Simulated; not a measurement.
# SiO2 (P3_221):H_i (+1), local modes and isotope shifts

Aim: the vibrational modes that H_i brings to SiO2 (P3_221) at charge +1. Model: a cell of 72 host atoms with 1 H put in, relaxed beforehand.

Program: an electronic-structure code. Level of theory: plane-wave PAW DFT, PBE; finite-displacement force constants among the atoms nearest to a defect, the others at rest; PAW set soft_1. Results are calculated unless marked as measured.

### 1. Starting point

The cell holds 73 atoms: 24 Si, 48 O and 1 H. Cell: a = 10.042 Å, b = 10.042 Å, c = 11.019 Å, α = 90.0°, β = 90.0°, γ = 120.0°. It derives from SiO2 (space group P3_221). Nearest the centre at fractional (1.000, 0.174, 0.417): O15 at 2.13 Å, O59 at 2.25 Å, H73 at 2.35 Å, O53 at 2.37 Å, O7 at 2.40 Å, Si11 at 2.42 Å, O4 at 2.43 Å, O45 at 2.48 Å. The cell carries charge +1.

The cell's shortest repeat is 10.0 Å.

### 2. Vibrational modes, charge +1

Forces under small displacements give the force constants. A mode that lives on the defect needs only the atoms around it, at up to six displacements each.

The 5 atoms nearest to the defect's light atom are displaced in turn, the others stay at rest.

File phon.qp1/input.yaml:

```yaml
crystal:
  lattice:
    - [10.04163817, 0.0, 0.0]
    - [-5.02081909, 8.69631375, 0.0]
    - [0.0, 0.0, 11.01854852]
  atoms:
    - { symbol: Si, position: [-0.00100610162, 0.24353836687, 0.15972806859] }
    - { symbol: Si, position: [0.26532960238, 0.26452796243, 0.00275360482] }
    - { symbol: Si, position: [0.24769745155, 0.00145533372, 0.32317972712] }
    - { symbol: O, position: [0.07377232717, 0.37483231182, 0.26524478088] }
    - { symbol: O, position: [0.26388054199, 0.40999168711, 0.44646831992] }
    - { symbol: O, position: [0.1291947602, 0.21042399475, 0.10329130901] }
    - { symbol: O, position: [0.21059939832, 0.12782775914, 0.38652138807] }
[... 1 atom line left out ...]
    - { symbol: O, position: [0.38667660671, 0.08750270313, 0.2266539158] }
    - { symbol: Si, position: [-0.01522402034, 0.22928625446, 0.66617211795] }
    - { symbol: Si, position: [0.25614028179, 0.2545118778, 0.49076668005] }
[... 1 atom line left out ...]
    - { symbol: O, position: [0.09793321016, 0.36890110125, 0.75094056568] }
[... 1 atom line left out ...]
    - { symbol: O, position: [0.09337550777, 0.16293593618, 0.58737844839] }
[... 1 atom line left out ...]
    - { symbol: O, position: [0.40186863798, 0.2886564668, 0.57175715248] }
[... 3 atom lines left out ...]
    - { symbol: Si, position: [0.22864514739, 0.49845998297, 0.33509667426] }
    - { symbol: O, position: [0.09079832265, 0.87528348406, 0.25777913525] }
    - { symbol: O, position: [0.29796683077, 0.9251825434, 0.43087842449] }
[... 1 atom line left out ...]
    - { symbol: O, position: [0.20008468247, 0.62864704928, 0.39639746024] }
[... 1 atom line left out ...]
    - { symbol: O, position: [0.37433963677, 0.57419263776, 0.24272786242] }
    - { symbol: Si, position: [-4.78755e-06, 0.75334472206, 0.66552408624] }
[... 10 atom lines left out ...]
    - { symbol: Si, position: [0.73357879344, 0.00523794027, 0.32436883213] }
[... 1 atom line left out ...]
    - { symbol: O, position: [0.8017666024, 0.42686032694, 0.43383238561] }
[... 1 atom line left out ...]
    - { symbol: O, position: [0.70010692652, 0.1305924462, 0.39025557894] }
    - { symbol: O, position: [0.92991552807, 0.30306580176, 0.05221280974] }
    - { symbol: O, position: [0.86406423374, 0.08529157901, 0.2197354584] }
[... 1 atom line left out ...]
    - { symbol: Si, position: [0.75539618726, 0.26232911177, 0.49403971369] }
[... 3 atom lines left out ...]
    - { symbol: O, position: [0.61957600906, 0.21173086662, 0.59395143693] }
[... 1 atom line left out ...]
    - { symbol: O, position: [0.9093471682, 0.28264285758, 0.5627633996] }
    - { symbol: O, position: [0.86763381961, 0.07578673654, 0.7376729841] }
[... 3 atom lines left out ...]
    - { symbol: O, position: [0.57413012609, 0.87161001199, 0.26582519706] }
    - { symbol: O, position: [0.79775632532, 0.93385495613, 0.42748917562] }
[... 1 atom line left out ...]
    - { symbol: O, position: [0.72618148462, 0.64040689509, 0.40488803669] }
[... 3 atom lines left out ...]
    - { symbol: Si, position: [0.76961923318, 0.78027628959, 0.49841760617] }
[... 3 atom lines left out ...]
    - { symbol: O, position: [0.63482387698, 0.7252439221, 0.59916895386] }
[... 1 atom line left out ...]
    - { symbol: O, position: [0.93535730792, 0.83754357476, 0.57021064269] }
[... 1 atom line left out ...]
    - { symbol: H, position: [1.03717656375, 0.04670417314, 0.58094980256] }
  host:
    repeats: [2, 2, 2]
    atoms:
      - { symbol: Si, position: [0.0, 0.47647467, 0.33333333] }
      - { symbol: Si, position: [0.52352533, 0.52352533, 0.0] }
      # ... 7 more atoms of the perfect host
total_charge: 1
basis:
  ecutwfc: 420
  xc_grid: 2
hamiltonian:
  xc: pbe
  pseudopotentials: { kind: paw, paw: { folder: soft_1 } }
kpoints:
  mp_grid: { grid: [1, 1, 1] }
scf:
  occupations: { method: fermi_dirac, width: 0.01 }
  max_iter: 80
output: {}
checkpoint:
  read: "../qp1.relax_smeared.run"
  write: "../phon.qp1.run"
  compress: false
  write_wavefunctions: false
  write_every: 100000
phonons:
  supercell: [1, 1, 1]
  displaced_sites: [9, 10, 14, 70, 72]
```

Command:

```bash
$ dft run input.yaml --threads 4 --pin off --max-ram 7536MiB --backend cpu --events-out ev --progress --plain --runs-dir out
```

Numbers of over 12 decimals in the logs are rounded to 6 here.

The program printed:

```text
[... repeated set-up lines and file paths are left out, and long positions are rounded to six places ...]
Engine: dft, aarch64-unknown-linux-gnu
Pseudopotentials: kind: paw
Pseudopotential: Si, paw, valence charge 4, recommended cutoff 420 eV (normal), soft_1/Si.paw
Pseudopotential: O, paw, valence charge 6, recommended cutoff 420 eV (normal), soft_1/O.paw
Pseudopotential: H, paw, valence charge 1, recommended cutoff 420 eV (normal), soft_1/H.paw
Functional definition: PBE
  parameter kappa = 0.804
  parameter beta = 0.066725
  exchange = pbe_x(kappa = kappa, mu = beta*pi^2/3)
  correlation = pbe_c(beta = beta)
Crystal: 73 atoms, lattice volume = 962.197 Å³
Basis set: ecut = 420 eV, 18793 PW (Γ), exchange–correlation on 144×144×150 points (8 copies of the dense FFT grid, shifted against one another)
Bands: 265, of which v1, the nominal top of the filled ones, is band 192 counted from 1 (191 counted from 0)
Symmetry: 1 space group operations
k-points: 1
Non-local potential: Si, projectors of the file, l = 0: 2, l = 1: 2, l = 2: 1
Non-local potential: O, projectors of the file, l = 0: 2, l = 1: 2, l = 2: 1
Non-local potential: H, projectors of the file, l = 0: 2, l = 1: 1
PAW form: soft (Blöchl's): semilocal exchange-correlation on the pseudo side does not see the compensation charge
PAW one-centre angular grid: Si, 110 points (default); XC on 64 Gauss nodes
PAW one-centre angular grid: O, 110 points (default); XC on 64 Gauss nodes
PAW one-centre angular grid: H, 110 points (default); XC on 64 Gauss nodes
Initial density: read from a saved state, or passed on in memory by an earlier SCF of this step, an earlier step, the calling program or the single point that the run made first
Initial wavefunctions: those read from a saved state, or passed on in memory by an earlier step or the calling program
Functional: x = pbe(κ = 0.804, μ = 0.219515), c = pbe(β = 0.066725)
iter 1 solved again at ethr=8.84e-12 eV; its pass at ethr=3.10e-3 eV (dr2=3.39e-8 eV) is discarded
SCF iter   1: F=—  HF=-42597.982472 eV  |F-HF|=—  |Δ(HF+E_count)|=         —  Δρ=2.06e-6  dr2=3.40e-8  ethr=8.84e-12  ⟨swp⟩=1.0  Hψ=736  notcnv=0
preconditioner: auto → Resta (q_TF=auto, 2.341 Å⁻¹)  ε∞=3.0  [insulator: Δε(μ)=5.509 eV  Ē_g=16.651 eV  σ=0.010 eV  W_gap=1.00  n_scr=212 (ndim 8)  ℏωp=23.5 eV  f_vac=0.148  D(μ)=0.00/eV (n_scr^D=0)  ε∞_Penn≈3.0]
SCF iter   2: F=—  HF=-42597.982472 eV  |F-HF|=—  |Δ(HF+E_count)|=   3.03e-9  Δρ=7.45e-7  dr2=6.68e-9  ethr=8.84e-12  ⟨swp⟩=2.0  Hψ=397  notcnv=0
SCF iter   3: F=—  HF=-42597.982472 eV  |F-HF|=—  |Δ(HF+E_count)|=   3.70e-9  Δρ=4.33e-7  dr2=2.66e-9  ethr=1.74e-12  ⟨swp⟩=2.0  Hψ=409  notcnv=0
SCF iter   4: F=—  HF=-42597.982472 eV  |F-HF|=—  |Δ(HF+E_count)|=   2.75e-9  Δρ=1.09e-7  dr2=7.68e-11  ethr=1.00e-12  ⟨swp⟩=2.0  Hψ=374  notcnv=0
SCF iter   5: F=-42597.982472 eV  HF=-42597.982472 eV  |F-HF|=1.46e-11  |Δ(HF+E_count)|=  1.46e-11  Δρ=3.89e-8  dr2=9.48e-12  ethr=1.00e-12  ⟨swp⟩=5.0  Hψ=809  notcnv=0
SCF 1 converged in 5 iterations: F = -42597.982472 eV  dr2 = 9.48e-12
[...]
SCF 2 converged in 8 iterations: F = -42597.982448 eV  dr2 = 2.63e-12
[...]
SCF 3 converged in 6 iterations: F = -42597.982466 eV  dr2 = 4.50e-12
[...]
SCF 4 converged in 9 iterations: F = -42597.982389 eV  dr2 = 1.52e-12
[...]
SCF 5 converged in 6 iterations: F = -42597.982366 eV  dr2 = 2.26e-12
[...]
SCF 6 converged in 8 iterations: F = -42597.982472 eV  dr2 = 4.63e-12
[...]
SCF 7 converged in 6 iterations: F = -42597.982452 eV  dr2 = 4.58e-12
[...]
eigensolver tolerance schedule calibrated: the retry pair's looser diagonalisation under-reported the residual by θ = 0.70 (0.12/decade); [...]
[...]
SCF 8 converged in 9 iterations: F = -42597.982402 eV  dr2 = 1.20e-12
[...]
SCF 9 converged in 6 iterations: F = -42597.982404 eV  dr2 = 2.12e-12
[...]
SCF 10 converged in 9 iterations: F = -42597.982310 eV  dr2 = 1.43e-12
[...]
SCF 11 converged in 5 iterations: F = -42597.982351 eV  dr2 = 4.78e-12
[...]
eigensolver tolerance schedule calibrated: the retry pair's looser diagonalisation under-reported the residual by θ = 0.64 (0.11/decade); [...]
[...]
SCF 12 converged in 8 iterations: F = -42597.982429 eV  dr2 = 4.90e-12
[...]
SCF 13 converged in 6 iterations: F = -42597.982423 eV  dr2 = 2.05e-12
[...]
SCF 14 converged in 9 iterations: F = -42597.982354 eV  dr2 = 3.76e-12
[...]
SCF 27 converged in 7 iterations: F = -42597.982358 eV  dr2 = 1.11e-12
[...]
SCF 28 converged in 9 iterations: F = -42597.982305 eV  dr2 = 2.64e-12
[...]
SCF 29 converged in 6 iterations: F = -42597.982307 eV  dr2 = 3.69e-12
[...]
SCF 30 converged in 9 iterations: F = -42597.982328 eV  dr2 = 2.80e-12
[...]
SCF 31 converged in 6 iterations: F = -42597.982324 eV  dr2 = 5.19e-12
SCF converged after 5 iterations
Free energy (F): -42597.982472 eV
Harris-Foulkes:  -42597.982472 eV  (|F-HF|=1.46e-11)
Internal energy: -42597.982472 eV  (E = F + TS)
E sigma→0 (E₀):  -42597.982472 eV
Fermi energy:    4.807229 eV
--- Per-component energies (eV) ---
  E_band       = -1848.367680
  E_kinetic    = 9306.365388
  E_local      = -24293.356081  (includes V_loc(G=0)·N_el)
  E_nonlocal   = 3031.327234
  E_hartree    = 8929.083861
  E_xc         = -4814.843817
  E_vxc        = -5563.152222  (∫ρ·V_xc dr)
  E_paw        = -20142.863312  (= ΣΔE_a)
  E_vpaw       = -2187.758711  (= ΣTr[D̂ρ^β])
  E_aug_tail   = 0.039172  (compensation charges beyond the density's cutoff)
  E_ewald      = -14613.734917
  E_smearing   = -0.000000  (= −TS)
  E_closure    = 0.000000  (closes the sum)
  E_deformation_potential = 11.224877  (in the stress; not in F)
  Σ components = -42597.982472   (vs F -42597.982472, Δ=0.00e0)
--- Forces (eV/Å), atoms counted from 1 ---
  atom   1  Si     0.00060686     0.00119488    -0.00087842
  atom   2  Si     0.00002888     0.00019601    -0.00004261
  [... 1 atom left out ...]
  atom   4  O     -0.00050740    -0.00101420     0.00010125
  atom   5  O     -0.00151133     0.00038790    -0.00040754
  [... 1 atom left out ...]
  atom   7  O     -0.00039051     0.00092455    -0.00178617
  [... 3 atoms left out ...]
  atom  11  Si     0.00551702     0.00180821    -0.00300175
  [... 3 atoms left out ...]
  atom  15  O     -0.00051517    -0.00859232     0.00115602
  [... 23 atoms left out ...]
  atom  39  Si    -0.00000376     0.00074396    -0.00059364
  [... 5 atoms left out ...]
  atom  45  O     -0.00050862    -0.00063659    -0.00021188
  [... 7 atoms left out ...]
  atom  53  O      0.00128469    -0.00134299     0.00016545
  [... 5 atoms left out ...]
  atom  59  O     -0.00051163    -0.00053981    -0.00087836
  [... 13 atoms left out ...]
  atom  73  H     -0.00364806     0.00486793     0.00387190
  max |Σ_I F_I| component: 3.01e-6 eV/Å
--- Band table (eV) ---
  k-point 0: bands = ["-18.4726", "-17.1496", "-16.9607", "-16.8188", [... 257 left out ...] "13.5310", "13.5902", "13.6179", "13.6425"]
--- Phonons: 30 displaced members + reference (amplitude 0.0025 Å, Σ member SCF iterations 223) ---
  symmetry images taken by strict's conditions (phonons.symmetry_images: auto; settled by no image being taken that strict refuses)
  force constants formed among 5 of 73 sites (Si 9, Si 10, O 14, O 70, H 72); the other 68 at rest. The modes move the named sites alone.
  the frequencies, the zero-point energy and the sums are of the block with the acoustic sum rule laid on its rows. Row sums over every site: 1.9e-4 eV/Å² at the most
  transpose residual: 3.9e-4 eV/Å²
  largest component of a force at the reference: 8.6e-3 eV/Å on a named site, 2.7e-3 eV/Å on a site at rest
  frequencies among the named sites at Γ of the cell (cm⁻¹): 282.40 315.99 359.21 359.62 451.53 631.56 685.68 702.80 715.59 717.61 742.54 761.26 887.46 1298.55 2962.69
  unstable modes among the named sites: 0
  frequencies as built, with no sum rule (cm⁻¹): 282.40 315.99 359.21 359.62 451.53 631.56 685.67 702.80 715.59 717.61 742.54 761.26 887.46 1298.54 2962.70
  zero-point energy: 0.736125 eV/cell   skipped modes (ω ≤ 0): 0
  not written: the harmonic force-constant file, the file of eigenvectors (these modes' are written with the force constants), the density of states and the dispersion, which are of every site
```

Elapsed: 3.1 min, on 4 threads of Arm Neoverse V1, shared host; peak memory 1.1 GiB; 12 min of CPU time.

Frequencies (cm⁻¹): 282, 316, 359, 360, 452, 632, 686, 703, 716, 718, 743, 761, 887, 1299, 2963.

The highest modes, neighbours within 0.3 cm⁻¹ together, with the atoms that hold the largest share of the mass-weighted motion:

```csv
mode (cm⁻¹),modes,mostly on,share
2963,1,H73,0.94
1299,1,H73,0.90
887,1,O71,0.89
761,1,2 Si atoms,0.68
743,1,2 Si atoms,0.68
718,1,2 Si atoms,0.85
716,1,Si10,0.66
703,1,2 Si atoms,0.65
686,1,O15 and 2 Si,0.74
632,1,2 Si atoms,0.74
452,1,O71,0.94
360,1,O15,0.54
```

Displacements in the mode at 2963 cm⁻¹, the longest set to 1:

```csv
atom,x,y,z
H73,0.02,-1.00,-0.07
O15,0.00,0.06,0.00
```

The same force constants with one atom's mass changed (harmonic; one of equivalent atoms and modes; a selection: the three modes with most weight on each atom were tried, and rows pass where the shift fits the atom's share). 0.113 u is the muon, whose zero-point motion makes the harmonic value poor.

| atom | mass (u) | new mass (u) | mode (cm⁻¹) | with the new mass (cm⁻¹) | old over new |
| --- | --- | --- | --- | --- | --- |
| H73 | 1.008 | 0.113 | 2963 | 8583 | 0.345 |
| H73 | 1.008 | 2.014 | 2963 | 2164 | 1.369 |
| H73 | 1.008 | 2.014 | 1299 | 979 | 1.326 |
| H73 | 1.008 | 3.016 | 2963 | 1824 | 1.625 |
| H73 | 1.008 | 3.016 | 1299 | 867 | 1.497 |
| O71 | 15.999 | 17.999 | 888 | 844 | 1.052 |
| O71 | 15.999 | 17.999 | 452 | 428 | 1.056 |
| O15 | 15.999 | 17.999 | 360 | 347 | 1.036 |
| O71 | 15.999 | 17.999 | 316 | 299 | 1.057 |
| O15 | 15.999 | 17.999 | 282 | 267 | 1.058 |

### 3. Results

```yaml
atoms_displaced: 5
highest_modes: 2963, 1299, 887, 761 cm⁻¹
highest_mode_lies_on: H73, share 0.94
```

**Reading.** The highest mode among the displaced atoms lies at 2963 cm⁻¹, with a share of 0.94 on H73. More than 3 % above the host's highest zone-centre mode (1201 cm⁻¹, from a linear-response run of the host's unit cell, which may be at another functional or a lower cutoff, so it is good to some per cent) lie 2963 cm⁻¹ (H73), 1299 cm⁻¹ (H73). A mode above the host's spectrum can't spread into the crystal, and holding atoms can only lower the highest mode, so that one is local unless the host has higher modes off the zone centre. In the relaxed cell the nearest neighbours of H73 are O15 at 1.01 Å, O71 at 1.82 Å and Si10 at 2.34 Å. Deuterium moves the 2963 cm⁻¹ mode to 2164 cm⁻¹, a ratio of 1.369 against √2 = 1.414 for a hydrogen on a fixed wall. These values are harmonic: anharmonicity lowers a free stretch of hydrogen by some per cent, and for hydrogen in a short hydrogen bond or a bridge it is much larger. Limits: harmonic modes at zero temperature, the far atoms held, one cell of 73 atoms sampled at the zone centre, and PBE's own bond lengths, which move frequencies by a few per cent.

[Logs are printed without paths, hosts, clocks, repeated set-up lines and the standing remarks that a program may print on its own settings, such as how far it seeks lower states.]

[Hosts, paths, dates, database ids (printed as entryN), source tags and the programs' standing remarks are cut or masked in the printed files.]

[For some hosts the program warned that the k-mesh of the response run may be too coarse for force constants and the static dielectric constant; such warnings are not shown here.]
